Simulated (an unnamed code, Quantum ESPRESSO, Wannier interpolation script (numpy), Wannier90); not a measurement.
# CoS2: spin Hall conductivity from Wannier functions

Aim: the intrinsic spin Hall conductivity of CoS2 and its change with filling.

Calculated with the unnamed code; PBE with U = 1 eV on Co, plane waves, spinors with spin–orbit coupling; Wannier interpolation.

### Step 1. Set-up

Symmetry: R-3m, No. 166, trigonal system. The conventional cell has a = 3.210 Å, b = 3.210 Å, c = 21.300 Å, α = 90.00°, β = 90.00°, γ = 120.00°. Nearest to Co lie 6 S at 2.25 Å. Nearest to S lie 3 Co at 2.25 Å. Farther neighbours and most contacts between anions are not listed.

Structure file:

```cif
data_structure
_symmetry_space_group_name_H-M 'R-3m:H'
_symmetry_Int_Tables_number 166
_cell_length_a 3.2097
_cell_length_b 3.2097
_cell_length_c 21.3004
_cell_angle_alpha 90.000
_cell_angle_beta 90.000
_cell_angle_gamma 120.000
_cell_volume 190.04
loop_
_atom_site_label
_atom_site_type_symbol
_atom_site_symmetry_multiplicity
_atom_site_Wyckoff_symbol
_atom_site_fract_x
_atom_site_fract_y
_atom_site_fract_z
_atom_site_occupancy
Co1 Co 3 a 0.00000 0.00000 0.00000 1
S1 S 6 c 0.66667 0.33333 0.94041 1
```

The cell is taken from the Materials Project. The cell comes from a database of computed structures and need not be a phase that has been made.

### Step 2. The state with spin–orbit coupling

Without spin–orbit coupling the anomalous Hall conductivity of a collinear magnet vanishes, so the run uses two-component states. It also sets the energy scale for the windows of the Wannier step. With the coupling on, the direction of the moments lowers the symmetry and decides which components may be finite. A path through the zone is solved too, as a test for the model.

Starting order: parallel moments, majority spin along (0.00, 0.00, 1.00).

input.yaml reads:

```yaml
crystal:
  lattice:
    - [1.6048630541, 0.9265681163, 7.1001255987]
    - [-1.6048630541, 0.9265681163, 7.1001255987]
    - [0.0, -1.8531362326, 7.1001255987]
  atoms:
    - { symbol: Co, position: [0.0, 0.0, 0.0], spin: 3.0, spin_axis: [0.0, 0.0, 1.0] }
    - { symbol: S, position: [0.607073, 0.607073, 0.607073] }
    - { symbol: S, position: [0.392927, 0.392927, 0.392927] }
kpoints:
  mp_grid: { grid: [8, 8, 8] }
  band_path:
    path:
      - [0.0, 0.0, 0.0]
      - [0.5, 0.5, 0.5]
      - [0.821979791, 0.178020209, 0.5]
      - [0.5, -0.178020209, 0.178020209]
      - [0.5, 0.0, 0.0]
      - [0.0, 0.0, 0.0]
    npoints: 15
scf:
  occupations: { method: fermi_dirac, width: 0.05 }
  n_extra_bands: 9
  max_iter: 120
  mixing: { algorithm: anderson, beta: 0.05, ndim: 2 }
hamiltonian:
  xc: pbe
  pseudopotentials: { kind: nc_fr }
  hubbard: { sites: [{ species: Co, l: d, u_eff: 1.0 }], double_counting: fll }
magnetization:
  noncollinear: true
  spin_orbit: true
basis:
  ecutwfc: 1040.0
output:
  write_bands: true
  eigenvalues: true
checkpoint:
  write: ck
```

The run is started by

```bash
dft run input.yaml --threads 4 --pin off --max-ram 9216MiB --backend cpu --events-out ev --progress --plain --runs-dir out
```

Numbers of over 12 decimals in the logs are rounded to 6 here.

What it wrote:

```text
Warning: basis.ecutwfc = 1040 eV is below the records' recommended 1306.14654 eV, and the density's cutoff is lower with it unless basis.ecutrho_ratio is high enough to keep the records' density cutoff: compare with a run at a higher cutoff
basis.fft_grid_basis auto: the FFT boxes are laid along the combinations [[1, 0, -1], [0, 1, -1], [0, 0, 1]] of the cell's own vectors, 3.210, 3.210 and 7.338 Å long. The dense box has 36×36×80 points. Along the cell's own vectors, as sized, it would have 80×80×80, 4.94 times as many. Of the 6 symmetry operations that the crystal satisfies within crystal.symmetry.tolerance (time reversal apart; of a slab, those that  [...]
scf.n_extra_bands = 9 over 29 filled bands (N_el = 29.0): the run solves 38 bands
Engine: dft, aarch64-unknown-linux-gnu
Pseudopotentials: kind: nc_fr
Pseudopotential: Co, nc_fr, valence charge 17, recommended cutoff 1306.14654 eV (normal), Co.nc_fr.paw (PseudoDojo's, or run here from an input of PseudoDojo's: the run reads no file of this project's for it)
Pseudopotential: S, nc_fr, valence charge 6, recommended cutoff 707.496042 eV (normal), S.nc_fr.paw (PseudoDojo's, or run here from an input of PseudoDojo's: the run reads no file of this project's for it)
Functional definition: PBE
  parameter kappa = 0.804
  parameter beta = 0.066725
  exchange = pbe_x(kappa = kappa, mu = beta*pi^2/3)
  correlation = pbe_c(beta = beta)
Crystal: 3 atoms, lattice volume = 63.348 Å³
Basis set: ecut = 1040 eV, 4861 PW (Γ), FFT grids on a1−a3, a2−a3, a3
Bands: 38, of which v1, the nominal top of the filled ones, is band 29 counted from 1 (28 counted from 0)
Symmetry: 6 space group operations + 6 with time reversal
Magnetic group: BNS 166.101 (UNI 1331), of the structure as read, at distance tolerance 4.0e-5 Å
k-points: 65 of 512 (time reversal used)
Projection manifold: j_resolved (fully-relativistic pseudo-atomic orbitals)
Non-local potential: Co, projectors of the file, l = 0: 2, l = 1: 4, l = 2: 4
Non-local potential: S, projectors of the file, l = 0: 2, l = 1: 4, l = 2: 4
Initial density: superposition of atomic densities (chi_scale 0.1, normalization cell, long waves kept (reshape's long-wave potential 0.12 eV rms))
Starting moments: Σ|m| = 3 μB on 1 of 3 sites
Initial wavefunctions: pseudopotential atomic-orbital guess
Functional: x = pbe(κ = 0.804, μ = 0.219515), c = pbe(β = 0.066725)
SCF iter   1: F=—  HF=-4764.950901 eV  |F-HF|=—  |Δ(HF+E_count)|=         —  Δρ=2.23e-1  dr2=1.83e1  dr2_m=7.24e0  ethr=3.10e-3  |M|=5.58e-1 ∫|m|=9.20e-1 μB  |m|>n=0.0e0 m-floor=0.0e0 τ_xc=0.0e0 mc-row=0.0e0  β_m=0.05  ⟨swp⟩=11.3  Hψ=16065  notcnv=0  defer=15
preconditioner: auto → none  [metal: Δε(μ)=0.020 eV  Ē_g=9.327 eV  σ=0.050 eV  W_gap=0.10  n_scr=16 (ndim 2)  ℏωp=21.4 eV  f_vac=0.226  D(μ)=2.34/eV (n_scr^D=22)  sad-step TF]
[...]
spin-set hold released at iteration 16 (site moments' squared step at or under half its running peak, from the soft ceiling on): the magnetisation degrees of freedom join the quasi-Newton model from the next iteration; the mixer history was flushed
[...]
SCF iter 111: F=—  HF=-4764.271142 eV  |F-HF|=—  |Δ(HF+E_count)|=   1.32e-7  Δρ=9.76e-5  dr2=1.91e-7  dr2_m=1.48e-6  ethr=1.54e-11  |M|=4.70e-2 ∫|m|=4.79e-2 μB  |m|>n=0.0e0 m-floor=0.0e0 τ_xc=9.7e-6 mc-row=0.0e0  β_m=0.20  ⟨swp⟩=2.0  Hψ=3319  notcnv=0  κ⁻¹=1.0e0(r=1)
SCF iter 112: F=—  HF=-4764.271142 eV  |F-HF|=—  |Δ(HF+E_count)|=   1.13e-7  Δρ=9.79e-5  dr2=1.82e-7  dr2_m=1.49e-6  ethr=1.54e-11  |M|=4.71e-2 ∫|m|=4.80e-2 μB  |m|>n=0.0e0 m-floor=0.0e0 τ_xc=9.8e-6 mc-row=0.0e0  β_m=0.20  ⟨swp⟩=2.6  Hψ=3440  notcnv=0  κ⁻¹=1.0e0(r=1)
SCF iter 113: F=—  HF=-4764.271142 eV  |F-HF|=—  |Δ(HF+E_count)|=   8.89e-8  Δρ=9.77e-5  dr2=1.88e-7  dr2_m=1.49e-6  ethr=1.54e-11  |M|=4.70e-2 ∫|m|=4.79e-2 μB  |m|>n=0.0e0 m-floor=0.0e0 τ_xc=9.8e-6 mc-row=0.0e0  β_m=0.20  ⟨swp⟩=2.1  Hψ=2594  notcnv=0  κ⁻¹=1.0e0(r=1)
SCF iter 114: F=—  HF=-4764.271141 eV  |F-HF|=—  |Δ(HF+E_count)|=   2.02e-7  Δρ=9.74e-5  dr2=2.00e-7  dr2_m=1.46e-6  ethr=1.54e-11  |M|=4.67e-2 ∫|m|=4.76e-2 μB  |m|>n=0.0e0 m-floor=0.0e0 τ_xc=9.9e-6 mc-row=0.0e0  β_m=0.20  ⟨swp⟩=3.4  Hψ=4887  notcnv=0  κ⁻¹=1.0e0(r=1)
SCF iter 115: F=—  HF=-4764.271141 eV  |F-HF|=—  |Δ(HF+E_count)|=   1.69e-7  Δρ=9.77e-5  dr2=2.02e-7  dr2_m=1.45e-6  ethr=1.54e-11  |M|=4.65e-2 ∫|m|=4.74e-2 μB  |m|>n=0.0e0 m-floor=0.0e0 τ_xc=1.0e-5 mc-row=0.0e0  β_m=0.20  ⟨swp⟩=2.2  Hψ=4189  notcnv=0  κ⁻¹=1.0e0(r=1)
SCF iter 116: F=—  HF=-4764.271142 eV  |F-HF|=—  |Δ(HF+E_count)|=   3.09e-7  Δρ=9.83e-5  dr2=1.81e-7  dr2_m=1.48e-6  ethr=1.54e-11  |M|=4.69e-2 ∫|m|=4.78e-2 μB  |m|>n=0.0e0 m-floor=0.0e0 τ_xc=1.0e-5 mc-row=0.0e0  β_m=0.20  ⟨swp⟩=2.2  Hψ=4132  notcnv=0  κ⁻¹=1.0e0(r=1)
SCF iter 117: F=—  HF=-4764.271141 eV  |F-HF|=—  |Δ(HF+E_count)|=   3.42e-7  Δρ=9.80e-5  dr2=1.98e-7  dr2_m=1.45e-6  ethr=1.54e-11  |M|=4.65e-2 ∫|m|=4.74e-2 μB  |m|>n=0.0e0 m-floor=0.0e0 τ_xc=1.0e-5 mc-row=0.0e0  β_m=0.20  ⟨swp⟩=2.6  Hψ=4228  notcnv=0  κ⁻¹=1.0e0(r=1)
SCF iter 118: F=—  HF=-4764.271142 eV  |F-HF|=—  |Δ(HF+E_count)|=   3.58e-7  Δρ=9.90e-5  dr2=1.73e-7  dr2_m=1.49e-6  ethr=1.54e-11  |M|=4.69e-2 ∫|m|=4.78e-2 μB  |m|>n=0.0e0 m-floor=0.0e0 τ_xc=1.0e-5 mc-row=0.0e0  β_m=0.20  ⟨swp⟩=1.0  Hψ=6948  notcnv=0  κ⁻¹=1.0e0(r=1)
SCF iter 119: F=—  HF=-4764.271141 eV  |F-HF|=—  |Δ(HF+E_count)|=   6.02e-7  Δρ=9.75e-5  dr2=2.11e-7  dr2_m=1.43e-6  ethr=1.54e-11  |M|=4.62e-2 ∫|m|=4.70e-2 μB  |m|>n=0.0e0 m-floor=0.0e0 τ_xc=1.0e-5 mc-row=0.0e0  β_m=0.20  ⟨swp⟩=1.1  Hψ=7852  notcnv=0  κ⁻¹=1.0e0(r=1)
SCF iter 120: F=—  HF=-4764.271141 eV  |F-HF|=—  |Δ(HF+E_count)|=   3.79e-8  Δρ=9.79e-5  dr2=2.02e-7  dr2_m=1.44e-6  ethr=1.54e-11  |M|=4.62e-2 ∫|m|=4.71e-2 μB  |m|>n=0.0e0 m-floor=0.0e0 τ_xc=1.1e-5 mc-row=0.0e0  β_m=0.20  ⟨swp⟩=1.0  Hψ=4950  notcnv=0  κ⁻¹=1.0e0(r=1)
Occupation matrices written to <dir>
Error: did not converge after 120 iterations: magnetization_residual = 1.44e-6 (threshold 1.00e-7), which is the rows' dr2_mag_ev, or where dr2_mag_rotation_gated is false that less dr2_mag_rotation_ev, the part that one rigid rotation of the whole field explains, under the density mixer `anderson`; raise `scf.max_iter`, which need not help a stalled SCF, or adjust the magnetisation's mixing (`scf.mixing.beta_mag`, w [...]
```

Elapsed: 5.5 min, on 4 threads of Arm Neoverse V1, shared host; peak memory 1.7 GiB.

The column dr2 measures how far the density is from self-consistency, as an energy; F and HF (Harris–Foulkes) agree once it is small.

The run stopped without converging, so none of its numbers is a property of the system.

The program's message: “Error: did not converge after 120 iterations: magnetization_residual = 1.44e-6 (threshold 1.00e-7), which is the rows' dr2_mag_ev, or where dr2_mag_rotation_gated is false that less dr2_mag_rotation_e …”

### Step 3. Results

```json
{
 "Hall conductivities": "none obtained"
}
```

**Reading.** The self-consistent run didn't converge, so no Wannier model was built.

[Logs and program files are shortened in this print: banners, set-up blocks, solver, clock and traceback lines can be left out without a mark of their own.]

[Logs are printed without paths, hosts, clocks, repeated set-up lines and the standing remarks that a program may print on its own settings, such as how far it seeks lower states.]

[Hosts, paths, dates, database ids (printed as entryN), source tags and the programs' standing remarks are cut or masked in the printed files.]

[Where a cell is said to come from a database of computed structures, the database is the Materials Project.]

[Lattice constants of own cells that a recipe calls measured were typed without a cited source.]

[This study's Quantum ESPRESSO runs used version 7.5.]
